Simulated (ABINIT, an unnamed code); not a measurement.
# SnAs (Fm-3m): from the cell to the phonon bands, part 2 of 4

Aim: the phonon dispersion of SnAs (Fm-3m), checked by a second program.

ABINIT 10.8.3; DFT PBE, scalar-relativistic, plane waves, PseudoDojo norm-conserving pseudopotentials.

So far. Step 3 (Relaxation): The volume changes by +7.1 % in this run and stands +7.1 % from the first cell. Step 4 (Self-consistent run for the response): The cell stands at -0.77 GPa: the relaxation ran with a smoothed and higher cutoff, and the difference is a stress of the finite basis. The relaxed cell has a = 5.812 Å (conventional setting).

The database entry behind the starting cell differs from later determinations by our own check (an axis about 0.7 % short against later determinations), so it need not match the best structure at ambient conditions.

**5. Linear response at Γ**

At q = 0 one unit cell holds all displacements. The response is solved for single atoms along the cell's directions, and symmetry skips those that follow from others. The crystal is treated as a metal, which screens a static field, so no field response is asked.

dfpt_gamma.abi reads:

```

# common to the responses
getwfk_filepath "gso_WFK"
kptopt 2
nqpt 1
qpt 0.0 0.0 0.0
asr 0
chneut 0

# displacements
rfphon 1
rfatpol 1 2
rfdir 1 1 1
tolvrs 1.0d-10
prtwf 0
prtpot 1

# basis, mesh and filling
ecut 38.0
ngkpt 8 8 8
nshiftk 1
shiftk 0.0 0.0 0.0
istwfk *1
occopt 7
tsmear 0.01
nband 22
nstep 100
diemac 1000000.0
prtebands 0
prtgsr 0

# cell and atoms
acell 3*1.0 Angstrom
rprim 
    0.0 2.906180371 2.906180371
    2.906180371 0.0 2.906180371
    2.906180371 2.906180371 0.0
ntypat 2
znucl 50 33
natom 2
typat 1 2
xred 
    0.0 0.0 0.0
    0.5 0.5 0.5
pp_dirpath "./pseudo"
pseudos "Sn.upf, As.upf"
```

Launch:

```
$ OMP_NUM_THREADS=1 mpirun -n 16 abinit dfpt_gamma.abi > dfpt_gamma.log
```

Numbers of over 12 decimals in the logs are rounded to 6 here.

dfpt_gamma.abo, the main output file:

```text
[banners, grids, parts of the stress and lines that vanish by symmetry left out]
- input  file    -> dfpt_gamma.abi
- output file    -> dfpt_gamma.abo
- root for input  files -> dfpt_gammai
- root for output files -> dfpt_gammao

 Symmetries : space group Fm -3 m (#225); Bravais cF (face-center cubic)
================================================================================
 Values of the parameters that define the memory need of the present run (RF).
     intxc =       0      iscf =       7    lmnmax =       6     lnmax =       6
     mgfft =      45  mpssoang =       3    mqgrid =    3001     natom =       2
  nloc_mem =       1    nspden =       1   nspinor =       1    nsppol =       1
      nsym =      48    n1xccc =    2501    ntypat =       2    occopt =       7
   xclevel =       2
-    mband =          22        mffmem =           1         mkmem =          17
-   mkqmem =          17        mk1mem =          17           mpw =        3727
      nfft =       91125          nkpt =         260
- my_mband =          22
================================================================================
================================================================================

--------------------------------------------------------------------------------
------------- Echo of variables that govern the present computation ------------
--------------------------------------------------------------------------------
-
- outvars: echo of selected default values
-   iomode0 =  0 , fftalg0 =312 , wfoptalg0 =  0
-
- outvars: echo of global parameters not present in the input file
-  max_nthreads =    1
-
 -outvars: echo values of preprocessed input variables
 [... echo left out ...]
================================================================================

 chkinp: Checking input parameters for consistency.

[...]
== DATASET  1 ==================================================================
-   mpi_nproc: 16, omp_nthreads: 1 (-1 if OMP is not activated)

--- !DatasetInfo
iteration_state: {dtset: 1, }
dimensions: {natom: 2, nkpt: 260, mband: 22, nsppol: 1, nspinor: 1, nspden: 1, mpw: 3727, }
cutoff_energies: {ecut:  38.0, pawecutdg:  -1.0, }
electrons: {nelect:   2.90000000E+01, charge:   0.00000000E+00, occopt:   7.00000000E+00, tsmear:   1.00000000E-02, }
meta: {optdriver: 1, rfphon: 1, }
...

 mkfilename: getwfk from: gso_WFK

 Real(R)+Recip(G) space primitive vectors, cartesian coordinates (Bohr,Bohr^-1):
 R(1)=  0.0000000  5.4918850  5.4918850  G(1)= -0.0910434  0.0910434  0.0910434
 R(2)=  5.4918850  0.0000000  5.4918850  G(2)=  0.0910434 -0.0910434  0.0910434
 R(3)=  5.4918850  5.4918850  0.0000000  G(3)=  0.0910434  0.0910434 -0.0910434
 Unit cell volume ucvol=  3.3127929E+02 bohr^3
 Angles (23,13,12)=  6.00000000E+01  6.00000000E+01  6.00000000E+01 degrees
 setup1 : take into account q-point for computing boxcut.

 getcut: wavevector=  0.0000  0.0000  0.0000  ngfft=  45  45  45
         ecut(hartree)=     38.000   => boxcut(ratio)=   2.04155

--- Pseudopotential description ------------------------------------------------
- pspini: atom type   1  psp file is ./pseudo/Sn.upf

- pspini: atom type   2  psp file is ./pseudo/As.upf

   1.78523737E+03                                ecore*ucvol(ha*bohr**3)
--------------------------------------------------------------------------------

 ==>  initialize data related to q vector <==

 The list of irreducible perturbations for this q vector is:
    1)    idir= 1    ipert=   1
    2)    idir= 1    ipert=   2

[...]
The perturbation idir=   2  ipert=   1 is
 symmetric of a previously calculated perturbation.
 So, its SCF calculation is not needed.

 The perturbation idir=   3  ipert=   1 is
 symmetric of a previously calculated perturbation.
 So, its SCF calculation is not needed.

 The perturbation idir=   2  ipert=   2 is
 symmetric of a previously calculated perturbation.
 So, its SCF calculation is not needed.

 The perturbation idir=   3  ipert=   2 is
 symmetric of a previously calculated perturbation.
 So, its SCF calculation is not needed.

--------------------------------------------------------------------------------
 Perturbation wavevector (in red.coord.)   0.000000  0.000000  0.000000
 Perturbation : displacement of atom   1   along direction   1
 Found     4 symmetries that leave the perturbation invariant.

[...]
dfpt_looppert : total number of electrons, from k and k+q
  fully or partially occupied states are    2.900000E+01 and    2.900000E+01.
 Initialisation of the first-order wave-functions :
  ireadwf=   0

--- !BeginCycle
iteration_state: {dtset: 1, }
solver: {iscf: 7, nstep: 100, nline: 4, wfoptalg: 0, }
tolerances: {tolvrs: 1.00E-10, }
...

     iter   2DEtotal(Ha)        deltaE(Ha) residm    vres2
-ETOT  1   5.031200     -2.011E+04 2.543E+01 2.400E+02
 ETOT  2  0.661245     -4.370E+00 1.515E-01 2.428E+02
 ETOT  3  0.596720     -6.453E-02 8.530E-03 1.497E+01
 ETOT  4  0.595282     -1.437E-03 1.377E-03 2.509E+00
 ETOT  5  0.594548     -7.347E-04 3.400E-04 1.955E-03
[...]
At SCF step   10       vres2   =  5.89E-11 < tolvrs=  1.00E-10 =>converged.
[...]
Mean square residual over all n,k,spin=   67.949E-11; max=  71.608E-08

 Thirteen components of 2nd-order total energy (hartree) are
 1,2,3: 0th-order hamiltonian combined with 1st-order wavefunctions
     kin0=   2.59235066E+04 eigvalue=   2.13360072E+03  local=  -1.24178058E+04
 4,5,6: 1st-order hamiltonian combined with 1st and 0th-order wfs
 loc psp =  -5.15610576E+03  Hartree=   1.69103464E+03     xc=  -3.41830650E+02
 note that "loc psp" includes a xc core correction that could be resolved
 7,8,9: eventually, occupation + non-local contributions
    edocc=   3.62615499E+01     enl0=   3.08477588E+03   enl1=  -3.50629800E+04
 1-9 gives the relaxation energy (to be shifted if some occ is /=2.0)
   erelax=  -2.01095429E+04
 10,11,12 Non-relaxation  contributions : frozen-wavefunctions and Ewald
 fr.local=   2.31228299E+03 fr.nonlo=   1.75266123E+04  Ewald=   1.60171953E+02
 13,14 Frozen wf xc core corrections (1) and (2)
 frxc 1  =  -7.29040611E+02  frxc 2 =   8.40110782E+02
 Resulting in :
 2DEtotal=    0.5945469987E+00 Ha. Also 2DEtotal=    0.161784480224E+02 eV
    (2DErelax=   -2.0109542883E+04 Ha. 2DEnonrelax=    2.0110137430E+04 Ha)
    (  non-var. 2DEtotal :    5.9454770946E-01 Ha)

[...]
Perturbation wavevector (in red.coord.)   0.000000  0.000000  0.000000
 Perturbation : displacement of atom   2   along direction   1
 Found     4 symmetries that leave the perturbation invariant.

--------------------------------------------------------------------------------

--------------------------------------------------------------------------------

 dfpt_looppert : total number of electrons, from k and k+q
  fully or partially occupied states are    2.900000E+01 and    2.900000E+01.
 Initialisation of the first-order wave-functions :
  ireadwf=   0

--- !BeginCycle
iteration_state: {dtset: 1, }
solver: {iscf: 7, nstep: 100, nline: 4, wfoptalg: 0, }
tolerances: {tolvrs: 1.00E-10, }
...

     iter   2DEtotal(Ha)        deltaE(Ha) residm    vres2
-ETOT  1   11.385293082410     -5.906E+04 4.618E+01 3.040E+02
[...]
ETOT  9  0.582509     -1.455E-10 2.077E-07 7.216E-09
 ETOT 10  0.582509      3.856E-10 6.111E-08 6.797E-11

 At SCF step   10       vres2   =  6.80E-11 < tolvrs=  1.00E-10 =>converged.
[...]
Mean square residual over all n,k,spin=   39.491E-12; max=  61.111E-09

 Thirteen components of 2nd-order total energy (hartree) are
 1,2,3: 0th-order hamiltonian combined with 1st-order wavefunctions
     kin0=   6.05810156E+04 eigvalue=   6.52103033E+03  local=  -2.02867717E+04
 4,5,6: 1st-order hamiltonian combined with 1st and 0th-order wfs
 loc psp =  -9.54180503E+03  Hartree=   3.82002943E+03     xc=  -8.91944193E+02
 note that "loc psp" includes a xc core correction that could be resolved
 7,8,9: eventually, occupation + non-local contributions
    edocc=   3.57393937E+01     enl0=   9.29035771E+03   enl1=  -1.08597108E+05
 1-9 gives the relaxation energy (to be shifted if some occ is /=2.0)
   erelax=  -5.90694566E+04
 10,11,12 Non-relaxation  contributions : frozen-wavefunctions and Ewald
 fr.local=   4.59172093E+03 fr.nonlo=   5.42879011E+04  Ewald=   1.60171953E+02
 13,14 Frozen wf xc core corrections (1) and (2)
 frxc 1  =  -1.03392318E+03  frxc 2 =   1.06416828E+03
 Resulting in :
 2DEtotal=    0.5825085656E+00 Ha. Also 2DEtotal=    0.158508655699E+02 eV
    (2DErelax=   -5.9069456606E+04 Ha. 2DEnonrelax=    5.9070039114E+04 Ha)
    (  non-var. 2DEtotal :    5.8251125602E-01 Ha)

[...]
---- first-order wavefunction calculations are completed ----

 ==> Compute Derivative Database <==

 [... matrices left out ...]
  Phonon wavevector (reduced coordinates) :  0.00000  0.00000  0.00000
 Phonon energies in Hartree :
   2.301836E-05  2.301836E-05  2.301836E-05  3.401841E-04  3.401841E-04
   3.401841E-04
 Phonon frequencies in cm-1    :
-  5.051947E+00  5.051947E+00  5.051947E+00  7.466177E+01  7.466177E+01
-  7.466177E+01

== END DATASET(S) ==============================================================
================================================================================

 -outvars: echo values of variables after computation
            acell      1.8897261259E+00  1.8897261259E+00  1.8897261259E+00 Bohr
           etotal      5.8250856559E-01
            fcart      0.0000000000E+00  0.0000000000E+00  0.0000000000E+00
           strten      0.0000000000E+00  0.0000000000E+00  0.0000000000E+00
================================================================================
```

This step gave:

```yaml
largest_acoustic_frequency_at_the_zone_centre_before_the_sum_rule: 5.05 cm⁻¹
highest_optical_zone_centre_mode_no_lo_to_term: 74.66 cm⁻¹
lowest_optical_zone_centre_mode: 74.66 cm⁻¹
```

The acoustic modes at Γ come out as far as 5.0 cm⁻¹ from zero, where they should vanish, a small numerical error.

**6. Linear response on the mesh**

Linear response treats each wavevector of the 2×2×2 mesh in the unit cell; the first-order potentials are kept for the electron-phonon matrix elements.

dfpt_q.abi reads:

```
ndtset 2

# wavevectors
qpt1 0.5 0.0 0.0
qpt2 0.5 0.5 0.0

# displacements
getwfk_filepath "gso_WFK"
getwfq_filepath "gso_WFK"
kptopt 3
nqpt 1
rfphon 1
rfatpol 1 2
rfdir 1 1 1
tolvrs 1.0d-10
prtwf 0
prtpot 1

# basis, mesh and filling
ecut 38.0
ngkpt 8 8 8
nshiftk 1
shiftk 0.0 0.0 0.0
istwfk *1
occopt 7
tsmear 0.01
nband 22
nstep 100
diemac 1000000.0
prtebands 0
prtgsr 0

# cell and atoms
acell 3*1.0 Angstrom
rprim 
    0.0 2.906180371 2.906180371
    2.906180371 0.0 2.906180371
    2.906180371 2.906180371 0.0
ntypat 2
znucl 50 33
natom 2
typat 1 2
xred 
    0.0 0.0 0.0
    0.5 0.5 0.5
pp_dirpath "./pseudo"
pseudos "Sn.upf, As.upf"
```

Launch:

```
$ OMP_NUM_THREADS=1 mpirun -n 16 abinit dfpt_q.abi > dfpt_q.log
```

dfpt_q.abo, the main output file:

```text
[banners, grids, parts of the stress and lines that vanish by symmetry left out]
- input  file    -> dfpt_q.abi
- output file    -> dfpt_q.abo
- root for input  files -> dfpt_qi
[...]
DATASET    1 : space group Fm -3 m (#225); Bravais cF (face-center cubic)
[...]
nfft =       91125          nkpt =         512
[...]
DATASET    2 : space group Fm -3 m (#225); Bravais cF (face-center cubic)
[...]
nfft =       91125          nkpt =         512
[...]
== DATASET  1 ==================================================================
[...]
cutoff_energies: {ecut:  38.0, pawecutdg:  -1.0, }
[...]
Perturbation : displacement of atom   1   along direction   1
[...]
-ETOT  1   9.559934     -2.038E+04 2.547E+01 9.561E+03
 ETOT  2   4.621229     -4.939E+00 9.138E-01 1.391E+03
 ETOT  3   4.483492     -1.377E-01 9.896E-01 9.510E+00
 ETOT  4   4.482227     -1.265E-03 1.207E-01 1.065E+00
 ETOT  5   4.481969     -2.586E-04 6.511E-01 9.283E-02
[...]
At SCF step   12       vres2   =  4.55E-11 < tolvrs=  1.00E-10 =>converged.
[...]
Perturbation : displacement of atom   1   along direction   2
[...]
-ETOT  1   7.125837     -2.012E+04 2.545E+01 4.487E+02
[...]
At SCF step   11       vres2   =  8.51E-12 < tolvrs=  1.00E-10 =>converged.
[...]
Perturbation : displacement of atom   2   along direction   1
[...]
-ETOT  1   14.111350087014     -5.938E+04 4.675E+01 8.863E+03
[...]
At SCF step   12       vres2   =  5.03E-12 < tolvrs=  1.00E-10 =>converged.
[...]
Perturbation : displacement of atom   2   along direction   2
[...]
-ETOT  1   13.328838251076     -5.908E+04 4.635E+01 5.639E+02
[...]
At SCF step   11       vres2   =  3.85E-12 < tolvrs=  1.00E-10 =>converged.
[...]
Phonon wavevector (reduced coordinates) :  0.50000  0.00000  0.00000
 Phonon energies in Hartree :
[...]
Phonon frequencies in cm-1    :
-  9.844570E+01  9.844570E+01  1.201557E+02  1.201557E+02  1.313558E+02
-  1.411809E+02
[...]
== DATASET  2 ==================================================================
[...]
cutoff_energies: {ecut:  38.0, pawecutdg:  -1.0, }
[...]
- 33.00000  15.00000  171031                  znucl, zion, pspdat
[...]
Perturbation : displacement of atom   1   along direction   1
[...]
-ETOT  1   5.731205     -2.029E+04 2.545E+01 2.063E+02
[...]
At SCF step   12       vres2   =  6.47E-12 < tolvrs=  1.00E-10 =>converged.
[...]
Perturbation : displacement of atom   2   along direction   1
[...]
-ETOT  1   12.890515051053     -5.927E+04 4.953E+01 1.244E+03
[...]
ETOT 11   2.006412     -1.019E-10 1.414E+00 1.597E-09
 ETOT 12   2.006412      1.019E-10 2.531E-01 1.656E-11
 At SCF step   12       vres2   =  1.66E-11 < tolvrs=  1.00E-10 =>converged.
[...]
Phonon wavevector (reduced coordinates) :  0.50000  0.50000  0.00000
 Phonon energies in Hartree :
[...]
Phonon frequencies in cm-1    :
-  3.975934E+01  3.975934E+01  5.694290E+01  9.639682E+01  9.639682E+01
-  1.373799E+02
[...]
strten1     0.0000000000E+00  0.0000000000E+00  0.0000000000E+00
           strten2     0.0000000000E+00  0.0000000000E+00  0.0000000000E+00
================================================================================
```

This step gave:

* lowest mode on the q mesh (acoustic ones at the zone centre apart): 39.76 cm⁻¹

Frequencies (cm⁻¹) before the sum rule at the irreducible wavevectors but Γ, which is solved apart; negative means imaginary. Frequencies by wavevector:

```csv
q (fractions),star,mode 1,mode 2,mode 3,mode 4,mode 5,mode 6
0.5 0 0,4,98.45,98.45,120.2,120.2,131.4,141.2
0.5 0.5 0,3,39.76,39.76,56.94,96.4,96.4,137.4
```

(Continued in part 3 of 4.)

[Host names and launcher messages were left out of these logs when they were recorded.]

[Logs are printed without paths, hosts, clocks, repeated set-up lines and the standing remarks that a program may print on its own settings, such as how far it seeks lower states.]

[Hosts, paths, dates, database ids (printed as entryN), source tags and the programs' standing remarks are cut or masked in the printed files.]
